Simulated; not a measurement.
# The substitutional impurity Ga_Li in LiF (Fm-3m) at charge +1, part 2 of 2

One charge state (+1) of a substitutional impurity in LiF (Fm-3m), run in a cell of 54 host atoms with 1 Li taken out and 1 Ga put in.

Plane-wave PAW DFT, PBEsol; relaxation and single points of a defect supercell at fixed charge in a uniform background.

So far: The starting structure; Geometry, PBEsol.

## 3. Single point

Level of this step: plane-wave PAW DFT, PBEsol; single point of a charged defect supercell on the structure relaxed with PBEsol; PAW set soft_1.

The relaxed structure is kept and the sampling changed to a 2×2×2 shifted mesh. This run also reports how far each state near the gap is spread, and the spin density at the nuclei.

The sampling is now a 2×2×2 shifted mesh.

Contents of qp1_M1.point/input.yaml:

```yaml
crystal:
  checkpoint: "../qp1_M1.relax.run"
  host: checkpoint
total_charge: 1
basis:
  ecutwfc: 420
  xc_grid: 2
hamiltonian:
  xc: pbesol
  pseudopotentials: { kind: paw, paw: { folder: soft_1 }, xc_functional: pbe }
kpoints:
  mp_grid: { grid: [2, 2, 2], shift: [0.5, 0.5, 0.5] }
magnetization:
  spin_polarized: true
  initial_magnetization: 1
  spin_locking: { lock_magnetization: hard }
scf:
  occupations: { method: fermi_dirac, width: 0.01 }
  max_iter: 60
output:
  forces: true
  eigenvalues: true
  charged_corrections:
    epsilon: 2.09
    static_epsilon: 9.46
    defect_position: [0.666667, 0.666667, 0.333333]
  eigenstates: { localisation: true }
  populations: true
  efg: {}
checkpoint:
  read: "../qp1_M1.relax.run"
  write: "../qp1_M1.point.run"
  compress: false
  write_wavefunctions: false
  write_every: 100000
```

Started as:

```
> dft run input.yaml --threads 4 --pin off --max-ram 7536MiB --backend cpu --events-out ev --progress --plain --runs-dir out
```

Numbers of over 12 decimals in the logs are rounded to 6 here.

The program printed:

```text
[...]
crystal.checkpoint: the structure is that of <dir>, a `relax` run, at its step 5: its result, under pbesol at a charge of 1 e; 54 atoms read, 0 with a starting moment; crystal.structure_sha256 for this input is
[...]
Crystal: 54 atoms, lattice volume = 434.138 Å³
Basis set: ecut = 420 eV, 8441 PW (Γ), exchange–correlation on 120×120×120 points (8 copies of the dense FFT grid, shifted against one another)
Bands: 194, of which v1, the nominal top of the filled ones, is band 140 counted from 1 (139 counted from 0)
Symmetry: 1 space group operations
[...]
k-points: 4 of 8 (time reversal used)
[...]
Starting moments: Σ|m| = 1 μB on 54 of 54 sites; this step starts from the density that it was given
[...]
SCF iter   7: F=-30718.161187 eV  HF=-30718.161187 eV  |F-HF|=1.75e-9  |Δ(HF+E_count)|=   1.35e-8  Δρ=5.86e-7 (↑5.86e-7 ↓5.83e-7)  dr2=3.66e-9  dr2_m=2.62e-11  M=1.000 μB ∫|m|=1.158 μB  ethr=1.13e-11  ⟨swp⟩=3.0  Hψ=2740  notcnv=0
SCF 1 converged in 7 iterations: F = -30718.161187 eV  dr2 = 3.66e-9
[...]
SCF converged after 7 iterations
Stability checked in part: among states of this total moment the steps that led to this state did not find it unstable. No probe was made; neither looks for a lower state of another moment (fixed_total_moment; see scf.lower_state_search)
Magnetization: 1.0000 μB (140.0000 up, 139.0000 down)
Absolute magnetization: 1.0342 μB (∫|ρ↑−ρ↓|, with the PAW one-centre terms)
[...]
Per-site moments (μB) at R_I (Å): [(0.0015872, 0.808573), (0.00073323, 0.799299), (4.551455648070265e-5, 0.826734), [... 51 left out ...]
Free energy (F): -30718.161187 eV
[...]
Internal energy: -30718.161187 eV  (E = F + TS)
E sigma→0 (E₀):  -30718.161187 eV
Fermi energy:    6.544464 (↑ 8.452890, ↓ 4.084133) eV
[...]
--- Forces (eV/Å), atoms counted from 1 ---
  atom   1  Li     0.00519828     0.00395309    -0.00430394
  atom   2  F     -0.00174438    -0.00017011     0.00306122
  [... 18 atoms left out ...]
  atom  21  Li    -0.01218991     0.00841388    -0.00314730
  [... 6 atoms left out ...]
  atom  28  F      0.00788820     0.00551548    -0.05061710
  [... 3 atoms left out ...]
  atom  32  F      0.00615181    -0.05410893     0.00553183
  atom  33  Li     0.00337273     0.00806506     0.00887940
  atom  34  F      0.04679120    -0.00669277    -0.00460109
  [... 2 atoms left out ...]
  atom  37  Li    -0.00235264     0.01278909    -0.01088439
  [... 6 atoms left out ...]
  atom  44  F     -0.05125121     0.00856824     0.00716374
  [... 1 atom left out ...]
  atom  46  F     -0.00568405     0.04592861    -0.00481878
  [... 3 atoms left out ...]
  atom  50  F     -0.00731579    -0.00522781     0.04999055
  atom  51  Ga     0.00321565     0.00038642     0.00337094
  [... 3 atoms left out ...]
  max |Σ_I F_I| component: 2.94e-7 eV/Å
--- PAW observables at the nuclei: V_zz in 10²¹ V/m², potentials from the cell's mean, atoms counted from 1 ---
  [... 40 lines on atoms farther from the defect left out ...]
  atom  21  Li V_zz =    +0.063256   η = 0.3050   by run symmetry: allowed
            electrostatic potential = -167.144089 V   contact ρ = 93.005486 e/Å³   contact ρ_s (e/Å³): all electrons +0.005798, valence +0.005722
  [... 12 lines on atoms farther from the defect left out ...]
  atom  28  F  V_zz =    +4.109524   η = 0.0018   by run symmetry: allowed
[...]
atom  32  F  V_zz =    +4.126068   η = 0.0030   by run symmetry: allowed
[...]
atom  33  Li V_zz =    +0.062415   η = 0.2677   by run symmetry: allowed
[...]
atom  34  F  V_zz =    +4.101229   η = 0.0008   by run symmetry: allowed
[...]
atom  37  Li V_zz =    +0.063332   η = 0.3051   by run symmetry: allowed
[...]
atom  44  F  V_zz =    +4.121741   η = 0.0016   by run symmetry: allowed
[...]
atom  46  F  V_zz =    +4.099789   η = 0.0015   by run symmetry: allowed
[...]
atom  50  F  V_zz =    +4.112821   η = 0.0015   by run symmetry: allowed
[...]
atom  51  Ga V_zz =    -0.035516   η = 0.2406   by run symmetry: allowed
[...]
--- Charged-cell corrections in eV (Makov–Payne, q = +1.000 e, ε = 2.090 of the electrons, 9.460 with the ions) ---
[...]
E_corr1          = +1.314032  (monopole, q²α_M/2εL)
  F Makov-Payne    = n/a  (the rows are of the electrons' constant alone; dft place-levels tells what screens the charge)
[...]
--- Band table (eV; the first three rows and the last of 8) ---
[...]
[... further k-points left out ...]
--- Löwdin populations: 54 sites ---
  site symbol       q [e]    m [muB]
     0     Li      2.2162     0.0017
     1      F      7.7170     0.0010
  [... 18 atoms left out ...]
    20     Li      2.2132     0.0057
  [... 6 atoms left out ...]
    27      F      7.5889     0.0565
  [... 3 atoms left out ...]
    31      F      7.5887     0.0564
    32     Li      2.2133     0.0057
    33      F      7.5891     0.0565
  [... 2 atoms left out ...]
    36     Li      2.2132     0.0057
  [... 6 atoms left out ...]
    43      F      7.5887     0.0564
  [... 1 atom left out ...]
    45      F      7.5891     0.0566
  [... 3 atoms left out ...]
    49      F      7.5889     0.0565
    50     Ga     12.3257     0.5517
  [... 3 atoms left out ...]
  spilling = 0.005449 (of n_electrons = 279.000000)
```

Elapsed: 59 s, on 4 threads of Arm Neoverse V1, shared host; peak memory 2 GiB.

Under PBEsol at a 2×2×2 shifted mesh the largest force component on this structure is 0.05 eV/Å.

From eigenstates.tsv, first k-point; energies on the run's zero. The participation number counts the atoms that a state is spread over, of 54; bands count from 0.

```tsv
spin	band	energy (eV)	occupation	participation	largest share on	share
down	133	1.248	1.00	15.4	F54	0.12
down	134	1.248	1.00	15.3	F16	0.13
down	135	1.290	1.00	17.6	F12	0.09
down	136	1.290	1.00	17.5	F2	0.10
down	137	1.372	1.00	22.8	F52	0.06
down	138	1.372	1.00	22.9	F52	0.06
down	139	6.785	0.00	5.0	Ga51	0.40
down	140	10.855	0.00	24.6	Ga51	0.14
down	141	11.153	0.00	13.1	Ga51	0.21
down	142	11.155	0.00	13.1	Ga51	0.21
down	143	11.345	0.00	46.2	Ga51	0.07
up	134	1.241	1.00	20.0	F16	0.07
up	135	1.287	1.00	17.1	F12	0.09
up	136	1.287	1.00	17.0	F2	0.10
up	137	1.367	1.00	22.0	F52	0.06
up	138	1.367	1.00	22.0	F52	0.06
up	139	6.226	1.00	5.0	Ga51	0.40
up	140	10.601	0.00	15.2	Ga51	0.20
up	141	10.812	0.00	10.5	Ga51	0.25
up	142	10.815	0.00	10.5	Ga51	0.25
up	143	11.266	0.00	49.8	Ga51	0.04
up	144	12.056	0.00	46.5	F52	0.04
```

Under PBEsol at the first k-point of a 2×2×2 shifted mesh, the highest filled state is spin up, spread over 5 of 54 atoms, and the lowest empty one, 0.56 eV above it, is spin down, spread over 5 of 54 atoms.

Löwdin populations of the atoms near the centre, and their excess over far atoms of the same element, which can also hold differences between inequivalent host sites (the log counts sites from 0):

```tsv
atom	distance from the centre (Å)	electrons	excess
Ga51	0.00	12.326	-
F32	2.08	7.589	-0.128
F34	2.08	7.589	-0.128
F50	2.08	7.589	-0.128
F28	2.08	7.589	-0.128
F44	2.08	7.589	-0.128
F46	2.09	7.589	-0.128
Li21	2.93	2.213	-0.003
```

The largest moments in the atoms' spheres: Ga51 0.24, F46 0.06, F34 0.06, F50 0.06, F28 0.06, F44 0.06 μB.

Isotropic hyperfine couplings from the contact spin densities (Fermi contact term with core polarisation, no dipolar part), the largest:

```tsv
atom	isotope	distance from the centre (Å)	contact spin density (e/Å³)	A (MHz)
Ga51	69Ga	0.00	60.5	9648.9
F46	19F	2.09	1.23	768.4
F28	19F	2.08	1.23	767.2
F34	19F	2.08	1.23	767.1
F50	19F	2.08	1.23	766.6
F44	19F	2.08	1.23	765.9
F32	19F	2.08	1.23	765.0
F30	19F	3.46	0.0244	15.2
F8	19F	3.46	0.0244	15.2
F40	19F	3.46	0.0243	15.2
```

From the caveats of place-levels on the PBEsol run of this state at a 2×2×2 shifted mesh, each cut to its opening words:

- charge +1 (1 μB): its alignment with the host at atomic sites is doubtful: the cell is too small to show whether the defect's potential has decayed: take a larger one

## 4. Results

| Item | Value |
| --- | --- |
| charge | +1 |
| total moment | 1.00 μB, locked in the input |
| energy gained in the first finished relaxation of this state as set up | 1.11 eV, from the randomly displaced start |
| largest displacement from the ideal sites | 0.10 Å |
| neighbours of Ga51 | F 2.08, F 2.08, F 2.08, F 2.08, F 2.08, F 2.08 Å |
| move of Ga51 off its site | 0.00 Å |
| highest filled state at the first k-point | spin up, spread over 5 of 54 atoms |
| lowest empty state at the first k-point | 0.56 eV above it, spin down, spread over 5 of 54 atoms |
| largest moment in an atom's sphere | 0.24 μB on Ga51 |
| largest contact hyperfine coupling | 9649 MHz (69Ga, Ga51) |

At charge +1 the cell relaxes by 1.11 eV from its start (a figure that depends in part on that start) in its first finished relaxation; after the last one (PBEsol) atoms stand up to 0.10 Å from the ideal sites; at the first k-point the highest filled state is spread over 5 of 54 atoms and the lowest empty one lies 0.56 eV above it. place-levels (PBEsol) holds charge +1 at 1 μB, and puts (+2/+1) at 5.00 eV (no change of the lowest state) and (+1/0) at 4.39 eV (no change of the lowest state) above the valence top, with a gap of 9.06 eV. The energy fell by 1.108 eV from the randomly displaced start; against the sites as typed, Li15 ends farthest off, by 0.10 Å, once the mean shift is taken out. Against a neutral run at the same places, place-levels reads the difference in charge as narrow (1.11 Å where it is widest against the cell, wide from 1.20 Å); the carrier so read can be that of either run. What this leaves open: the images are only 8.5 Å apart; PBEsol makes the gap too small and tends to spread out bound carriers.

[Logs are printed without paths, hosts, clocks, repeated set-up lines and the standing remarks that a program may print on its own settings, such as how far it seeks lower states.]

[Hosts, paths, dates, database ids (printed as entryN), source tags and the programs' standing remarks are cut or masked in the printed files.]

[A defect's name tells the site on which it was built; relaxed atoms can leave that site.]

[For some hosts the program warned that the k-mesh of the response run may be too coarse for force constants and the static dielectric constant; such warnings are not shown here.]
